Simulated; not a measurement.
# Angle-resolved view of monolayer GaS, strain +4 %, part 2 of 2

Aim: the bands that angle-resolved photoemission would see on monolayer GaS, strain +4 %, and the vacuum level.

DFT, PBEsol, plane-wave PAW, scalar-relativistic; PAW set soft_1.

So far, gap on the k-mesh (eV): step 2 (the crystal that the slab is cut from) 1.46.

### Step 4. Layer-resolved bands, DOS and potential (continued)

The DOS has structure finer than the step of the table below, so its rows give means over 1 eV, whole bins alone (the curve runs from -16.5 to 5.44 eV). Peaks (eV: height): total -14.4: 42.5, 5.3: 7.88; S 3p -6.0: 1.53, -3.4: 2.67, -1.9: 4.27, -0.1: 1.43; Ga 4p -3.4: 1.30, 2.7: 1.47, 4.7: 2.44, 5.3: 4.10; S 3s -14.6: 1.06, -11.9: 3.10; Ga 4s -6.9: 1.36, -6.0: 1.53, 2.6: 0.859, 3.3: 0.866.

DOS against E, zero at the valence-band maximum; means over each step; values in states/eV/cell:

```csv
E (eV),total,S 3p,Ga 4p,S 3s,Ga 4s,Ga 3d
-15,4.41,0.0117,0.0423,0.198,0.0104,4.14
-14,15.6,0.0349,0.0335,0.108,0.0192,15.4
-13,1.12,0.0174,0.178,0.642,0.182,0.0999
-12,2.84,0.0250,0.525,1.86,0.140,0.287
-11,0.0313,8.0e-5,0.00526,0.0223,2.4e-4,0.00337
-10,0,0,0,0,0,0
-9,0,0,0,0,0,0
-8,0,0,0,0,0,0
-7,1.04,0.362,0.0529,0.0375,0.573,0.00322
-6,1.91,0.716,0.304,0.154,0.716,0.00639
-5,0.542,0.283,0.0549,0.0417,0.155,0.00269
-4,1.23,0.738,0.330,0.0476,0.102,0.00467
-3,3.31,2.22,0.851,0.0793,0.117,0.0123
-2,3.81,3.17,0.497,0.0487,0.0529,0.0168
-1,1.37,0.785,0.436,0.0138,0.118,0.00441
0,0.791,0.563,0.125,0.00296,0.0788,0.00252
1,0.00292,5.5e-4,5.8e-4,7.6e-4,9.7e-4,0
2,0.725,0.174,0.279,0.0864,0.131,0.00123
3,2.95,0.892,0.920,0.182,0.747,0.00400
4,0.902,0.179,0.416,0.0565,0.182,5.1e-4
```

Sums over each group's atoms; a table of it gives point samples, which can step over narrow peaks. Table of DOS of the group by E, zero at the valence-band maximum; 7 of 10 lines; values in states/eV:

```csv
E (eV),layer 1: S 3p,other layers: S 3p,layer 2: Ga 4p,layer 3: Ga 4p,layer 1: S 3s,other layers: S 3s,layer 2: Ga 4s
-16,0,0,0,0,0,0,0
-15,7.1e-5,7.1e-5,3.7e-4,3.7e-4,0.00199,0.00199,6.0e-5
-14,0.00625,0.00625,0.00443,0.00443,0.00832,0.00832,0.00759
-13,0.00860,0.00860,0.0905,0.0905,0.333,0.333,0.105
-12,0.0163,0.0163,0.351,0.351,1.24,1.24,0.0889
-11,0,0,0,0,0,0,0
-10,0,0,0,0,0,0,0
-9,0,0,0,0,0,0,0
-8,0,0,0,0,0,0,0
-7,0.326,0.326,0.0432,0.0432,0.0153,0.0153,0.510
-6,0.637,0.637,0.334,0.334,0.150,0.150,0.642
-5,0.0647,0.0647,0.0117,0.0117,0.0106,0.0106,0.0340
-4,0.304,0.304,0.0940,0.0940,0.0386,0.0386,0.0863
-3,0.651,0.651,0.250,0.250,0.0210,0.0210,0.0333
-2,1.72,1.72,0.231,0.231,0.0290,0.0290,0.0343
-1,0.346,0.346,0.231,0.231,0.00864,0.00864,0.0655
0,0.560,0.560,0.0900,0.0900,0.00157,0.00157,0.0736
1,0,0,0,0,0,0,0
2,0.0716,0.0716,0.107,0.107,0.0515,0.0515,0.0604
3,0.473,0.473,0.485,0.485,0.102,0.102,0.350
4,0.00983,0.00983,0.100,0.100,0.0111,0.0111,0.00243
5,0.291,0.291,0.934,0.934,0.0814,0.0814,0.122
```

Simulated valence spectra by photon energy, shown to 13 eV, since a deeper line would dwarf them at some energies; the 100 % can be that line's tail at the edge; this run's widths, added to any smearing of the DOS itself: Gaussian 0.35 eV, Lorentzian 0.2 eV. Table of intensity by binding energy, zero at the valence-band maximum; values in % of the maximum within 13 eV:

```csv
binding energy (eV),21.2 eV,40.8 eV,1486.7 eV,8047.8 eV
-1.0,1.28,1.21,0.731,0.448
-0.5,3.42,2.91,1.66,1.12
0.0,22.3,17.9,9.84,7.20
0.5,23.0,18.6,10.9,8.41
1.0,28.7,22.9,14.1,10.8
1.5,58.2,45.5,23.1,12.1
2.0,99.7,77.5,36.8,16.1
2.5,87.7,67.9,34.0,15.8
3.0,63.3,50.3,27.7,16.4
3.5,59.0,48.2,28.5,19.8
4.0,24.7,21.6,13.8,11.6
4.5,11.4,11.5,8.23,8.69
5.0,10.3,11.4,8.95,11.0
5.5,17.3,19.3,16.4,22.3
6.0,29.4,37.0,35.2,52.3
6.5,14.4,21.0,21.8,35.5
7.0,14.2,19.5,20.6,35.3
7.5,2.13,3.62,3.52,4.71
8.0,0.799,2.08,1.88,1.63
8.5,0.507,1.95,1.74,1.13
9.0,0.370,2.11,1.88,1.02
9.5,0.289,2.48,2.22,1.11
10.0,0.235,3.14,2.85,1.43
10.5,0.196,4.41,4.05,2.23
11.0,-,7.95,7.51,5.17
11.5,-,42.1,41.6,39.6
12.0,-,97.4,97.5,97.3
12.5,-,66.5,66.5,62.8
```

Maxima picked by a test of local sharpness, so broad peaks and shoulders can be missing; peaks within 0.45 eV of a curve's cut are left out. Valence peaks, by row:

```csv
photon energy (eV),binding energy (eV),height (% of the maximum within 13 eV),main shell,its share (%)
21.2,6.832,16.93,S 3p,93.84
21.2,5.932,31.01,S 3p,86.63
21.2,3.282,67.25,S 3p,87.98
21.2,1.982,100,S 3p,95.28
21.2,0.182,26.49,S 3p,92.75
40.8,14.33,1487,Ga 3d,99.16
40.8,11.93,100,S 3s,69.87
40.8,6.832,23.61,S 3p,50.46
40.8,5.932,38.34,S 3p,52.55
40.8,3.282,54.73,S 3p,81.06
40.8,1.982,77.78,S 3p,91.86
40.8,0.182,21.24,S 3p,86.73
1487,14.33,1297,Ga 3d,99.04
1487,11.93,100,S 3s,70.78
1487,6.832,24.95,Ga 4s,66.04
1487,5.932,36.07,Ga 4s,48.36
1487,3.332,32.02,S 3p,55.68
1487,1.982,36.92,S 3p,78.26
1487,0.182,11.85,S 3p,62.89
8048,14.38,170.2,Ga 3d,89.68
8048,11.93,100,S 3s,87.68
8048,6.832,42.76,Ga 4s,89.38
8048,5.982,53.38,Ga 4s,76.13
8048,3.332,22,Ga 4s,36.33
8048,1.982,16.15,S 3p,48.07
8048,0.232,8.825,Ga 4s,60.53
```

The planar mean, electrostatic potential oscillates, so the rows of the table below give means over windows of 0.5 Å about each position, cut where the curve ends. Its maxima inside the range that stand out by 2 % of the span (Å: eV): 8.73: 1.96, 9.90: 2.80, 10.92: 1.96. Its minima: 7.86: -7.58, 9.17: 0.468, 10.48: 0.468, 11.79: -7.58.

From the valence-band maximum. Planar mean, electrostatic potential against z; means over each step:

```csv
z (Å),"planar mean, electrostatic potential (eV)"
0.0,6.03
0.5,6.03
1.0,6.03
1.5,6.03
2.0,6.03
2.5,6.03
3.0,6.03
3.5,6.03
4.0,6.03
4.5,6.02
5.0,6.01
5.5,5.96
6.0,5.72
6.5,4.54
7.0,-0.0775
7.5,-5.64
8.0,-6.06
8.5,0.339
9.0,1.10
9.5,1.63
10.0,2.23
10.5,0.838
11.0,1.32
11.5,-4.34
12.0,-6.55
12.5,-2.05
13.0,3.64
13.5,5.54
14.0,5.92
14.5,6.01
15.0,6.02
15.5,6.03
16.0,6.03
16.5,6.03
17.0,6.03
17.5,6.03
18.0,6.03
18.5,6.03
19.0,6.03
19.5,6.03
```

Shapes are the site's partial DOS without matrix elements, which overweights lines from ligand s bands. The intensity by emission energy less the core level's binding energy, zero at the valence-band maximum; read off at these points; 7 of 10 lines; values in % of the unpolarised maximum:

```csv
emission energy less the core level's binding energy (eV),S K-beta,"S K-beta, E along x","S K-beta, E along y","S K-beta, E along z","S L2,3",Ga K-beta valence,"Ga K-beta valence, E along x"
-16.00,0.301,0.299,0.299,0.304,0.190,5.75,6.38
-15.50,0.441,0.425,0.425,0.472,0.980,7.93,8.89
-15.00,0.870,0.824,0.824,0.960,8.76,11.0,12.5
-14.50,1.46,1.47,1.47,1.44,17.8,14.5,16.3
-14.00,1.31,1.38,1.38,1.18,7.98,18.4,20.5
-13.50,0.951,0.963,0.963,0.926,12.0,24.8,27.4
-13.00,1.07,1.08,1.08,1.06,37.1,34.3,38.5
-12.50,1.29,1.35,1.35,1.17,70.6,43.2,50.4
-12.00,1.24,1.30,1.30,1.10,99.4,45.2,54.6
-11.50,0.945,0.991,0.991,0.853,55.0,37.4,46.0
-11.00,0.774,0.826,0.826,0.670,7.97,26.1,31.7
-10.50,0.795,0.866,0.866,0.652,0.812,17.7,20.7
-10.00,0.910,1.01,1.01,0.710,0.336,13.2,14.6
-9.50,1.10,1.25,1.25,0.807,0.212,11.2,11.5
-9.00,1.41,1.64,1.64,0.944,0.154,10.7,10.1
-8.50,1.95,2.36,2.36,1.14,0.126,11.4,9.97
-8.00,3.25,4.15,4.15,1.46,0.132,13.5,10.9
-7.50,7.15,9.68,9.68,2.10,0.462,17.6,13.1
-7.00,14.4,19.8,19.8,3.64,2.33,24.1,16.2
-6.50,20.4,27.2,27.2,6.96,6.03,32.1,19.6
-6.00,25.0,32.4,32.4,10.2,8.77,38.8,23.3
-5.50,22.7,29.7,29.7,8.85,4.98,41.8,28.2
-5.00,19.0,24.4,24.4,8.18,2.58,45.1,36.6
-4.50,22.6,27.6,27.6,12.5,2.36,54.9,51.0
-4.00,37.1,42.1,42.1,27.2,3.02,72.0,70.7
-3.50,59.5,62.0,62.0,54.3,4.57,89.8,89.2
-3.00,78.2,78.7,78.7,77.3,3.99,99.3,99.3
-2.50,94.9,88.7,88.7,107,2.79,98.0,97.3
-2.16,99.9,84.6,84.6,130,2.74,92.9,88.8
-2.00,97.7,79.3,79.3,134,2.77,89.8,83.2
-1.50,72.5,55.6,55.6,106,1.92,79.0,62.3
-1.00,44.1,31.2,31.2,69.8,0.934,66.4,42.5
-0.50,31.4,16.8,16.8,60.7,0.518,51.9,28.2
0.00,22.8,9.57,9.57,49.3,0.213,37.6,19.0
0.50,11.5,5.11,5.11,24.3,0.0535,25.7,13.4
1.00,5.23,2.95,2.95,9.79,0.0205,17.6,9.93
```

Window up to 5.4 eV. Shell moments, by row:

```csv
element,shell,occupied states an atom,centre of occupied part (eV),rms width of occupied part (eV),centre up to the window's top (eV),rms width up to the window's top (eV)
S,3s,1.628,-11.42,2.847,-9.295,5.9
S,3p,4.465,-2.927,1.955,-1.695,3.179
Ga,4s,1.133,-6.402,3.266,-2.768,5.445
Ga,4p,1.718,-5.109,4.242,0.01233,5.556
Ga,3d,9.992,-14.27,0.6773,-14.26,0.7809
```

Table of broadened DOS, unweighted empty DOS by E, zero at the valence-band maximum; read off at these points:

E (eV), broadened DOS, unweighted empty DOS (states/eV/cell) and a bar:
```
    -0.96       0.00 
    -0.76       0.00 
    -0.56       0.00 
    -0.36       0.00 
    -0.16       0.00 
     0.04       0.00 
     0.24       0.00 
     0.44       0.00 
     0.64       0.00 
     0.84       0.00 
     1.04       0.00 
     1.24       0.01 
     1.44       0.03 
     1.64       0.10 #
     1.84       0.31 ##
     2.04       0.73 ######
     2.24       1.33 ##########
     2.44       2.10 ################
     2.64       2.86 ######################
     2.84       3.22 #########################
     3.04       3.09 ########################
     3.24       2.64 ####################
     3.44       1.96 ###############
     3.64       1.20 #########
     3.84       0.66 #####
     4.04       0.62 #####
     4.24       1.15 #########
     4.44       2.13 ################
     4.64       3.22 #########################
     4.84       3.89 ##############################
```

The spectra weight each projected shell by its atomic cross section (Dirac–Hartree–Slater) and angular factor, for unpolarised light with the analyser at 54.7° from the beam. Broadening, on top of any smearing of the DOS itself: a Gaussian of 0.35 eV and a Lorentzian of 0.2 eV plus 0 times the binding energy (full widths), Fermi edge at 77 K. Each atom is damped by exp[−depth/(λ cos θ)], θ = 0° from the normal, λ from the universal curve. Curves are cut 10 eV under the photon energy, above any shell that the free atom's threshold puts out of reach, or at the lower edge of the window: 10.8 eV at 21.2 eV, 16.5 eV at 40.8 eV, 16.5 eV at 1486.7 eV and 16.5 eV at 8047.8 eV. Dipole terms alone, which is rough above 3 keV; no background, satellites or final-state effects.

Share of each shell in the spectrum's area (%), by photon energy:

```csv
shell,21.2 eV,40.8 eV,1486.7 eV,8047.8 eV
S 3s,0.0,7.2,8.7,33.9
S 3p,91.1,12.9,6.2,5.2
Ga 4s,0.2,1.5,3.5,25.9
Ga 4p,8.8,1.2,2.0,4.7
Ga 3d,0.0,77.3,79.7,30.2
```

Cross sections used, in Mb an electron:

```csv
shell,21.2 eV,40.8 eV,1486.7 eV,8047.8 eV
S 3s,-,0.21,9.8e-4,1.5e-5
S 3p,1.1,0.14,2.5e-4,8.4e-7
Ga 4s,0.0091,0.067,5.8e-4,1.6e-5
Ga 4p,0.35,0.035,2.1e-4,1.9e-6
Ga 3d,-,0.40,0.0015,2.2e-6
```

Regions along c: top from 11.0 to 16.0 Å, middle from 8.8 to 10.9 Å. The top region's edge passes close to a layer, so the weights are only a guide.

States with weight above 0.08 nearest the zero at K of the zone, within the window kept, -7.1 to 5.5 eV (levels that the program groups as degenerate share a row):

```csv
E (eV),"weight, total","weight, top","weight, middle"
-6.92,1.00,0.33,0.31
-5.91,1.00,0.45,0.09
-4.36,1.00,0.41,0.15
-3.93,1.00,0.46,0.07
-2.35,1.00,0.37,0.23
-1.63,1.00,0.44,0.10
-1.50,1.00,0.23,0.53
2.70,1.00,0.21,0.55
3.70,1.00,0.36,0.26
4.92,1.00,0.21,0.56
```

States with weight above 0.08 nearest the zero at Γ of the zone, within the window kept, -7.1 to 5.5 eV (levels that the program groups as degenerate share a row):

```csv
E (eV),"weight, total","weight, top","weight, middle"
-5.97,1.00,0.20,0.57
-3.12,1.00,0.40,0.16
-1.43,2.00,0.93,0.11
-1.30,2.00,0.95,0.07
-0.15,1.00,0.38,0.23
1.59,1.00,0.44,0.10
2.73,1.00,0.42,0.14
4.55,2.00,0.62,0.69
```

States with weight above 0.08 nearest the zero at M of the zone, within the window kept, -7.1 to 5.5 eV (levels that the program groups as degenerate share a row):

```csv
E (eV),"weight, total","weight, top","weight, middle"
-6.09,1.00,0.45,0.09
-3.15,1.00,0.31,0.36
-2.62,1.00,0.44,0.10
-2.36,1.00,0.47,0.05
-1.85,1.00,0.43,0.11
-1.29,1.00,0.28,0.42
2.06,1.00,0.32,0.33
2.30,1.00,0.42,0.14
4.56,1.00,0.35,0.25
4.73,1.00,0.33,0.33
```

The largest force component on a free atom is 0.057 eV/Å, a little over the usual target of 0.03 eV/Å.

### Step 5. Outcome

* ionisation potential: 6.03 eV
* electron affinity (Kohn–Sham): 4.44 eV

The valence top of monolayer GaS, strain +4 % lies 6.03 eV below the vacuum and the lowest empty level 4.44 eV. The gap on the path is indirect, from a point between K and Γ to Γ. The scalar-relativistic gap is 0.13 eV wider than in the crystal as given, the usual direction, since the bands that disperse along the stacking narrow in few sheets; relaxation of the sheet may add to it. At 21.2 eV the valence spectrum has its highest listed peaks within 10.4 eV at 0.2 eV (S 3p), 2.0 eV (S 3p), 3.3 eV (S 3p) and 5.9 eV (S 3p). At 1486.7 eV the valence spectrum has its highest listed peaks within 13 eV at 2.0 eV (S 3p), 3.3 eV (S 3p), 5.9 eV (mixed, Ga 4s leading) and 11.9 eV (S 3s), and the deeper Ga 3d line at 14.3 eV is higher still (without the spin–orbit splitting that a measurement shows). The shell named is the one with most of the intensity, cross sections included, not always the one with most states there. In the main run, from 1486.7 eV towards hard X-rays the S 3s share grows by 25 points, as its cross section falls more slowly with photon energy than those of the shells it gains on. The strain counts from the parent's lattice, not from this functional's own. Semilocal functionals put filled localised shells such as Ga 3d too near the top of the filled states. The affinity uses the Kohn–Sham gap, which is too small, so the true affinity is lower and the true ionisation potential usually higher.

Wall times of the underlying runs (GaS, cutoff 420 eV), all on 4 threads of Arm Neoverse V2, shared host:

| run | level | atoms | k-mesh | dense mesh | wall time |
| --- | --- | --- | --- | --- | --- |
| SCF and DOS | PBEsol | 8 | 12×12×2 | 12×12×4 | 9.5 s |
| relaxation of atoms | PBEsol+D3(BJ) | 4 | 6×6×1 | – | 2.5 s |
| SCF, states at listed k-points and DOS | PBEsol | 4 | 12×12×1 | – | 8.7 s |

[Logs are printed without paths, hosts, clocks, repeated set-up lines and the standing remarks that a program may print on its own settings, such as how far it seeks lower states.]

[Hosts, paths, dates, database ids (printed as entryN), source tags and the programs' standing remarks are cut or masked in the printed files.]

[Maps of the electrostatic potential energy from the program leave out the sawtooth potential of an applied field or a dipole correction, so their vacuum need not be flat; work functions include it.]
